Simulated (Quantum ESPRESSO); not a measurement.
# CaMn2P2: energy over the lowest, ferro ++ against volume, fitted and tested on a withheld row

System: CaMn2P2, 1 Ca, 2 Mn and 2 P in the cell, space group P-3m1. From the study “CaMn2P2: orders under volume”.

Method: PBE; plane waves with GBRV 1.5 PBE potentials (Quantum ESPRESSO 7.5). Settings shared by all rows: cutoff 544.23 eV, 8×8×4 k-mesh, fermi-dirac occupations, smearing width 0.05 eV.

The table, with one value held back:

```
volume (factor)  energy over the lowest, ferro ++ (meV an atom)
           0.92                                           55.87
           0.96                                           28.43
              1                                           21.46
           1.04                                               ?
           1.08                                           48.94
```

Fit the rows given and predict the energy over the lowest, ferro ++ at volume = 1.04 factor.

**Law.** Energy against volume follows the Birch–Murnaghan form, which is a polynomial in the Eulerian strain: second order (which fixes B′ at 4), a parabola in t = (V/1)^(−2/3) − 1. In symbols, E = c0 + c1 t + c2 t², with energy over the lowest, ferro ++ in meV an atom.

**Fit.** Least squares on 4 rows gives c0 = 21.0688, c1 = -15.2973 and c2 = 10866.3.

```
volume (factor)          t  computed     fit  computed − fit
           0.92   0.057162     55.87  55.700           0.170
           0.96   0.027588     28.43  28.917          -0.487
              1          0     21.46  21.069           0.391
           1.08  -0.050013     48.94  49.014          -0.074
```

The slope vanishes at t = 7.04e-4, so the minimum lies at V = 1 × (1 + t)^(−3/2) = 0.9989. That is the minimum of this magnetic state alone.

Shape and fractional positions are held, so this modulus can lie above that of a cell free to relax.

**Prediction.** At volume = 1.04 factor, t = -0.025808, so the law predicts 28.701 meV an atom. The computed value is 29.37 meV an atom, 0.669 above the prediction. The row lies between fitted rows, so this is an interpolation.

Measured cost of this study's runs, whether or not they are used above (Quantum ESPRESSO's pw.x, SCF, CaMn2P2, 5 atoms, k-mesh 8×8×4, cutoff 544.2 eV), all on 2 MPI ranks of Intel Xeon Platinum 8488C (Sapphire Rapids), shared host:

| level | runs | wall time |
| --- | --- | --- |
| PBE, spin-polarised | 10 | 70 s to 1.8 min each |
| PBE | 5 | 32 to 45 s each |

[Logs and program files are shortened in this print: banners, set-up blocks, solver, clock and traceback lines can be left out without a mark of their own.]

[Logs are printed without paths, hosts, clocks, repeated set-up lines and the standing remarks that a program may print on its own settings, such as how far it seeks lower states.]

[Hosts, paths, dates, database ids (printed as entryN), source tags and the programs' standing remarks are cut or masked in the printed files.]

[Where a cell is said to come from a database of computed structures, the database is the Materials Project.]
